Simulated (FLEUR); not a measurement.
# LiVS2: parallel and opposed starts, part 3 of 3

Wanted: the moments of LiVS2 and the energy of each order that was tried.

FLEUR MaX-R8.1; PBEsol; all-electron FLAPW, Dirac cores, scalar-relativistic bands.

So far, largest spin moment in the muffin-tin sphere (μB): step 2 (order 1, typed as ferro +) 1.45; step 3 (order 2, typed as antiferro q=(0,1/2,0) +-) 1.48.

### 4. Order 3, typed as antiferro q=(0,0,1/2) +-

Reversing part of the moments tests the sign of the couplings between them.

The cell is doubled to 8 atoms to hold this order. The mesh is halved along the doubled vector, so that both cells sample the same points. The k list default-1 (kpts.xml, not shown) is a Γ-centred 8×8×2 mesh.

inp.xml

```
<?xml version="1.0" encoding="UTF-8" standalone="no"?>
<fleurInput fleurInputVersion="0.39">
   <comment>
      LiVS2
   </comment>
   <calculationSetup>
      <cutoffs Kmax="4.24" Gmax="12.7" GmaxXC="12.7" numbands="0"/>
      <scfLoop itmax="130" minDistance="0.00002" maxIterBroyd="15" imix="Anderson" alpha="0.05" precondParam="0.0" spinf="2.0" sdNocoIR="T"/>
      <coreElectrons ctail="T" frcor="F" kcrel="0" coretail_lmax="0"/>
      <xcFunctional name="PBEs" relativisticCorrections="F"/>
      <magnetism jspins="2"/>
      <soc l_soc="F" theta="0.0" phi="0.0" spav="F"/>
      <expertModes spex="0" secvar="F"/>
      <geometryOptimization l_f="F" forcealpha="1.0" forcemix="BFGS" epsdisp="0.00001" epsforce="0.00001"/>
      <ldaU l_linMix="F" mixParam="0.05" spinf="1.0"/>
   </calculationSetup>
   <cell>
      <bzIntegration valenceElectrons="52.0" mode="hist" fermiSmearingEnergy="0.00293995">
         <kPointListSelection listName="default-1"/>
         <xi:include xmlns:xi="http://www.w3.org/2001/XInclude" href="kpts.xml"> </xi:include>
      </bzIntegration>
      <xi:include xmlns:xi="http://www.w3.org/2001/XInclude" href="sym.xml"> </xi:include>
      <bulkLattice scale="1.0">
         <bravaisMatrix>
            <row-1>    6.3878412189664822     0.0000000000000000     0.0000000000000000</row-1>
            <row-2>   -3.1939206094926900     5.5320327709778985     0.0000000000000000</row-2>
            <row-3>    0.0000000000000000     0.0000000000000000    23.1986558508145180</row-3>
         </bravaisMatrix>
      </bulkLattice>
   </cell>
   <atomSpecies>
      <species name="Lithium (Li)" element="Li" atomicNumber="3">
         <mtSphere radius="2.8" gridPoints="925" logIncrement="0.011"/>
         <atomicCutoffs lmax="10" lnonsphr="8"/>
         <electronConfig flipSpins="F">
            <coreConfig>(1s1/2)</coreConfig>
            <valenceConfig>(2s1/2)</valenceConfig>
            <stateOccupation state="(2s1/2)" spinUp="0.500000" spinDown="0.500000"/>
         </electronConfig>
         <energyParameters s="2" p="2" d="3" f="4"/>
      </species>
      <species name="Vanadium (2.002" element="V" atomicNumber="23">
         <mtSphere radius="2.71" gridPoints="895" logIncrement="0.014"/>
         <atomicCutoffs lmax="10" lnonsphr="8"/>
         <electronConfig flipSpins="F">
            <coreConfig>(1s1/2) (2s1/2) (2p1/2) (2p3/2)</coreConfig>
            <valenceConfig>(3s1/2) (3p1/2) (3p3/2) (4s1/2) (3d3/2) (3d5/2)</valenceConfig>
            <stateOccupation state="(3d3/2)" spinUp="0.701" spinDown="0.499"/>
            <stateOccupation state="(3d5/2)" spinUp="1.8" spinDown="0.0"/>
         </electronConfig>
         <energyParameters s="4" p="4" d="3" f="4"/>
         <lo type="SCLO" l="0" n="3" eDeriv="0"/>
         <lo type="SCLO" l="1" n="3" eDeriv="0"/>
      </species>
      <species name="Vanadium (-2.002" element="V" atomicNumber="23">
         <mtSphere radius="2.71" gridPoints="895" logIncrement="0.014"/>
         <atomicCutoffs lmax="10" lnonsphr="8"/>
         <electronConfig flipSpins="F">
            <coreConfig>(1s1/2) (2s1/2) (2p1/2) (2p3/2)</coreConfig>
            <valenceConfig>(3s1/2) (3p1/2) (3p3/2) (4s1/2) (3d3/2) (3d5/2)</valenceConfig>
            <stateOccupation state="(3d3/2)" spinUp="0.499" spinDown="0.701"/>
            <stateOccupation state="(3d5/2)" spinUp="0.0" spinDown="1.8"/>
         </electronConfig>
         <energyParameters s="4" p="4" d="3" f="4"/>
         <lo type="SCLO" l="0" n="3" eDeriv="0"/>
         <lo type="SCLO" l="1" n="3" eDeriv="0"/>
      </species>
      <species name="Sulfur (S)" element="S" atomicNumber="16">
         <mtSphere radius="1.77" gridPoints="585" logIncrement="0.02"/>
         <atomicCutoffs lmax="6" lnonsphr="4"/>
         <electronConfig flipSpins="F">
            <coreConfig>(1s1/2) (2s1/2) (2p1/2) (2p3/2)</coreConfig>
            <valenceConfig>(3s1/2) (3p1/2) (3p3/2)</valenceConfig>
            <stateOccupation state="(3p1/2)" spinUp="0.666667" spinDown="0.666667"/>
            <stateOccupation state="(3p3/2)" spinUp="1.333333" spinDown="1.333333"/>
         </electronConfig>
         <energyParameters s="3" p="3" d="3" f="4"/>
      </species>
   </atomSpecies>
   <atomGroups>
      <atomGroup species="Lithium (Li)">
         <relPos label="                   1">.0000000000 .0000000000 1.000/4.000</relPos>
         <relPos label="                   2">.0000000000 .0000000000 -1.000/4.000</relPos>
         <force calculate="T" relaxXYZ="TTT"/>
      </atomGroup>
      <atomGroup species="Vanadium (2.002">
         <relPos label="                   3">.0000000000 .0000000000 .0000000000</relPos>
         <force calculate="T" relaxXYZ="TTT"/>
      </atomGroup>
      <atomGroup species="Vanadium (-2.002">
         <relPos label="                   4">.0000000000 .0000000000 1.000/2.000</relPos>
         <force calculate="T" relaxXYZ="TTT"/>
      </atomGroup>
      <atomGroup species="Sulfur (S)">
         <relPos label="                   5">1.000/3.000 -1.000/3.000 .1175000000</relPos>
         <relPos label="                   8">-1.000/3.000 1.000/3.000 -.1175000000</relPos>
         <force calculate="T" relaxXYZ="TTT"/>
      </atomGroup>
      <atomGroup species="Sulfur (S)">
         <relPos label="                   6">1.000/3.000 -1.000/3.000 -.3825000000</relPos>
         <relPos label="                   7">-1.000/3.000 1.000/3.000 .3825000000</relPos>
         <force calculate="T" relaxXYZ="TTT"/>
      </atomGroup>
   </atomGroups>
   <output dos="F" band="F" slice="F">
      <bandDOS minEnergy="-.5*Htr" maxEnergy="0.5*Htr" sigma="0.015" storeEVData="T"/>
      <plotting iplot="0" polar="F">
         <plot TwoD="T" vec1="  1.0  0.0  0.0" vec2="  0.0  1.0  0.0" vec3="  0.0  0.0  1.0" zero="  0.0  0.0  0.0" file="plot"/>
      </plotting>
      <moessbauerParams electricFieldGradient="F" isomerShift="F" coreHyperfine="F" valenceHyperfine="F"/>
   </output>
</fleurInput>
```

crystal.txt

```
LiVS2
&input film=F cartesian=F /
3.38029999999  0.00000000000  0.00000000000
-1.69015000000  2.92742567241  0.00000000000
0.00000000000  0.00000000000  12.27620000000
1.8897261246
1.0 1.0 1.0

8
3 0.00000000000  0.00000000000  0.25000000000
3 0.00000000000  0.00000000000  0.75000000000
23 0.00000000000  0.00000000000  0.00000000000 : 2.002
23 0.00000000000  0.00000000000  0.50000000000 : -2.002
16 0.33333333333  0.66666666667  0.11750000000
16 0.33333333333  0.66666666667  0.61750000000
16 0.66666666667  0.33333333333  0.38250000000
16 0.66666666667  0.33333333333  0.88250000000

&kpt div1=8 div2=8 div3=2 gamma=T /
```

Command:

```sh
$ OMP_NUM_THREADS=1 inpgen -f crystal.txt > inpgen.log  # inp.xml is then edited as shown
$ OMP_NUM_THREADS=1 mpirun -n 4 fleur_MPI > fleur.log
```

Output:

```text
[banner, memory and clock lines left out]
Welcome to FLEUR        (www.flapw.de)
      MaX-Release 8.1          (www.max-centre.eu)

 ========== k-point set info ==========
 Selected k-point list: default-1
 k-point list type: mesh
 8 x 8 x 2
 Number of k points: 20

 [... set-up left out ...]
 Iteration:     1   Distance:      10.43773129 me/bohr^3
Nuclear radius smaller than smallest radial mesh point for atom type 1 -- skipping its core isomer shift
 Iteration:     2   Distance:       9.09800705 me/bohr^3
[...]
<sumOfEigenvalues value="    -1999.2572055397">
               <coreElectrons value="-1979.9648335804"/>
               <valenceElectrons value="-19.2923719594"/>
            </sumOfEigenvalues>
         [... left out ...]
            <freeEnergy value="-3506.1698255943"/>
            <extrapolationTo0K value="-3506.1669762153"/>
         </totalEnergy>
         <densityConvergence units="me/bohr^3">
            <chargeDensity spin="1" distance="0.0000021264"/>
            <chargeDensity spin="2" distance="0.0000018474"/>
            <overallChargeDensity distance="0.0000033098"/>
            <spinDensity distance="0.0000022169"/>
         </densityConvergence>
      </iteration>
```

It took 4 min on 4 MPI ranks of Arm Neoverse V2, shared host; peak memory 0.62 GiB.

Spin moment in the muffin-tin sphere by atom:

| atom | spin moment in the muffin-tin sphere (μB) |
| --- | --- |
| Li1 | 0.00 |
| Li2 | 0.00 |
| V3 | 1.42 |
| V4 | -1.42 |
| S5 | -0.01 |
| S6 | 0.01 |
| S7 | 0.01 |
| S8 | -0.01 |

Numbers from this step:

```yaml
free_energy: -95407.7414 eV
program_s_band_gap_on_this_mesh_in_a_metal_only_a_level_spacing: 0.01053 eV
magnetization: 0 μB
final_state: antiferromagnetic
```

It lies 1.81 meV a seeded atom over the first start, and its largest moment is 1.42 μB against 1.45 μB.

### 5. Start 4: no spin polarisation

A spinless run gives the zero against which the gain from the moments is read.

The k list default-1 (kpts.xml, not shown) is a Γ-centred 8×8×4 mesh.

inp.xml

```
<?xml version="1.0" encoding="UTF-8" standalone="no"?>
<fleurInput fleurInputVersion="0.39">
   <comment>
      LiVS2
   </comment>
   <calculationSetup>
      <cutoffs Kmax="4.24" Gmax="12.7" GmaxXC="12.7" numbands="0"/>
      <scfLoop itmax="130" minDistance="0.00002" maxIterBroyd="15" imix="Anderson" alpha="0.05" precondParam="0.0" spinf="2.0" sdNocoIR="T"/>
      <coreElectrons ctail="T" frcor="F" kcrel="0" coretail_lmax="0"/>
      <xcFunctional name="PBEs" relativisticCorrections="F"/>
      <magnetism jspins="1"/>
      <soc l_soc="F" theta="0.0" phi="0.0" spav="F"/>
      <expertModes spex="0" secvar="F"/>
      <geometryOptimization l_f="F" forcealpha="1.0" forcemix="BFGS" epsdisp="0.00001" epsforce="0.00001"/>
      <ldaU l_linMix="F" mixParam="0.05" spinf="1.0"/>
   </calculationSetup>
   <cell>
      <bzIntegration valenceElectrons="26.0" mode="hist" fermiSmearingEnergy="0.00293995">
         <kPointListSelection listName="default-1"/>
         <xi:include xmlns:xi="http://www.w3.org/2001/XInclude" href="kpts.xml"> </xi:include>
      </bzIntegration>
      <xi:include xmlns:xi="http://www.w3.org/2001/XInclude" href="sym.xml"> </xi:include>
      <bulkLattice scale="1.0">
         <bravaisMatrix>
            <row-1>    6.3878412189664822     0.0000000000000000     0.0000000000000000</row-1>
            <row-2>   -3.1939206094926900     5.5320327709778985     0.0000000000000000</row-2>
            <row-3>    0.0000000000000000     0.0000000000000000    11.5993279254072590</row-3>
         </bravaisMatrix>
      </bulkLattice>
   </cell>
   <atomSpecies>
      <species name="Lithium (Li)" element="Li" atomicNumber="3">
         <mtSphere radius="2.8" gridPoints="925" logIncrement="0.011"/>
         <atomicCutoffs lmax="10" lnonsphr="8"/>
         <electronConfig flipSpins="F">
            <coreConfig>(1s1/2)</coreConfig>
            <valenceConfig>(2s1/2)</valenceConfig>
            <stateOccupation state="(2s1/2)" spinUp="0.500000" spinDown="0.500000"/>
         </electronConfig>
         <energyParameters s="2" p="2" d="3" f="4"/>
      </species>
      <species name="Vanadium (V)" element="V" atomicNumber="23">
         <mtSphere radius="2.71" gridPoints="895" logIncrement="0.014"/>
         <atomicCutoffs lmax="10" lnonsphr="8"/>
         <electronConfig flipSpins="F">
            <coreConfig>(1s1/2) (2s1/2) (2p1/2) (2p3/2)</coreConfig>
            <valenceConfig>(3s1/2) (3p1/2) (3p3/2) (4s1/2) (3d3/2) (3d5/2)</valenceConfig>
            <stateOccupation state="(3d3/2)" spinUp="0.600000" spinDown="0.600000"/>
            <stateOccupation state="(3d5/2)" spinUp="0.900000" spinDown="0.900000"/>
         </electronConfig>
         <energyParameters s="4" p="4" d="3" f="4"/>
         <lo type="SCLO" l="0" n="3" eDeriv="0"/>
         <lo type="SCLO" l="1" n="3" eDeriv="0"/>
      </species>
      <species name="Sulfur (S)" element="S" atomicNumber="16">
         <mtSphere radius="1.77" gridPoints="585" logIncrement="0.02"/>
         <atomicCutoffs lmax="6" lnonsphr="4"/>
         <electronConfig flipSpins="F">
            <coreConfig>(1s1/2) (2s1/2) (2p1/2) (2p3/2)</coreConfig>
            <valenceConfig>(3s1/2) (3p1/2) (3p3/2)</valenceConfig>
            <stateOccupation state="(3p1/2)" spinUp="0.666667" spinDown="0.666667"/>
            <stateOccupation state="(3p3/2)" spinUp="1.333333" spinDown="1.333333"/>
         </electronConfig>
         <energyParameters s="3" p="3" d="3" f="4"/>
      </species>
   </atomSpecies>
   <atomGroups>
      <atomGroup species="Lithium (Li)">
         <relPos label="                   1">.0000000000 .0000000000 1.000/2.000</relPos>
         <force calculate="T" relaxXYZ="TTT"/>
      </atomGroup>
      <atomGroup species="Vanadium (V)">
         <relPos label="                   2">.0000000000 .0000000000 .0000000000</relPos>
         <force calculate="T" relaxXYZ="TTT"/>
      </atomGroup>
      <atomGroup species="Sulfur (S)">
         <relPos label="                   3">1.000/3.000 -1.000/3.000 .2350000000</relPos>
         <relPos label="                   4">-1.000/3.000 1.000/3.000 -.2350000000</relPos>
         <force calculate="T" relaxXYZ="TTT"/>
      </atomGroup>
   </atomGroups>
   <output dos="F" band="F" slice="F">
      <bandDOS minEnergy="-.5*Htr" maxEnergy="0.5*Htr" sigma="0.015" storeEVData="T"/>
      <plotting iplot="0" polar="F">
         <plot TwoD="T" vec1="  1.0  0.0  0.0" vec2="  0.0  1.0  0.0" vec3="  0.0  0.0  1.0" zero="  0.0  0.0  0.0" file="plot"/>
      </plotting>
      <moessbauerParams electricFieldGradient="F" isomerShift="F" coreHyperfine="F" valenceHyperfine="F"/>
   </output>
</fleurInput>
```

crystal.txt

```
LiVS2
&input film=F cartesian=F /
3.38029999999  0.00000000000  0.00000000000
-1.69015000000  2.92742567241  0.00000000000
0.00000000000  0.00000000000  6.13810000000
1.8897261246
1.0 1.0 1.0

4
3 0.00000000000  0.00000000000  0.50000000000
23 0.00000000000  0.00000000000  0.00000000000
16 0.33333333333  0.66666666667  0.23500000000
16 0.66666666667  0.33333333333  0.76500000000

&kpt div1=8 div2=8 div3=4 gamma=T /
```

Output:

```text
[banner, memory and clock lines left out]
Welcome to FLEUR        (www.flapw.de)
      MaX-Release 8.1          (www.max-centre.eu)

 ========== k-point set info ==========
 Selected k-point list: default-1
 k-point list type: mesh
 0 x 0 x 0
 Number of k points: 36

 [... set-up left out ...]
 Iteration:     1   Distance:      10.52748214 me/bohr^3
Nuclear radius smaller than smallest radial mesh point for atom type 1 -- skipping its core isomer shift
 Iteration:     2   Distance:       9.17090095 me/bohr^3
[...]
<FermiEnergy value="0.2820007219" units="Htr"/>
         [... left out ...]
         <totalEnergy value="    -1753.0832343955" units="Htr">
            <sumOfEigenvalues value="     -999.8646947952">
               <coreElectrons value="-990.1603712016"/>
               <valenceElectrons value="-9.7043235936"/>
            </sumOfEigenvalues>
         [... left out ...]
            <freeEnergy value="-1753.0851972643"/>
            <extrapolationTo0K value="-1753.0842158299"/>
         </totalEnergy>
         <densityConvergence units="me/bohr^3">
            <chargeDensity spin="1" distance="0.0000173325"/>
         </densityConvergence>
      </iteration>
```

Wall time 22 s (4 MPI ranks); peak memory 0.29 GiB.

Read from the output:

| Property | Result |
| --- | --- |
| free energy | -47703.8784 eV |
| program's band gap on this mesh (in a metal only a level spacing) | 3.34e-4 eV |
| final state | non-magnetic (no spin polarisation) |

It lies 5.93 meV a seeded atom under the first start.

### 6. The states side by side

Free energies are divided by the number of seeded atoms, so that cells of unlike size compare. Wavevectors q in the names are fractions of the primitive cell's reciprocal vectors.

Orders:

```
                   start        final state  typed order kept  energy over the lowest (meV a seeded atom)  largest sphere moment (μB)  net moment (μB a primitive cell)  mesh matched  CPU time (s)
                 ferro +      ferromagnetic               yes                                       104.4                       1.452                             1.538           yes         263.8
antiferro q=(0,1/2,0) +-  antiferromagnetic               yes                                           0                       1.479                                 0           yes          2198
antiferro q=(0,0,1/2) +-  antiferromagnetic               yes                                       106.2                        1.42                                 0           yes         958.4
    no spin polarisation       non-magnetic                 -                                       98.46                           0                                 0           yes         89.31
```

### 7. What came out

- lowest state found: antiferromagnetic (typed antiferro q=(0,1/2,0) +-)
- largest site spin moment: 1.48 μB
- next finished state: non-magnetic, 98.5 meV a seeded atom higher
- energy gained by spin polarisation: 98.5 meV a seeded atom

**Reading.** The lowest state found is antiferromagnetic, reached from the start antiferro q=(0,1/2,0) +-, with moments up to 1.48 μB. Only 4 starts were tried; other patterns of signs, canted and longer-period orders were not.

[Logs and program files are shortened in this print: banners, set-up blocks, solver, clock and traceback lines can be left out without a mark of their own.]

[Logs are printed without paths, hosts, clocks, repeated set-up lines and the standing remarks that a program may print on its own settings, such as how far it seeks lower states.]

[Hosts, paths, dates, database ids (printed as entryN), source tags and the programs' standing remarks are cut or masked in the printed files.]

[Where a cell is said to come from a database of computed structures, the database is the Materials Project.]
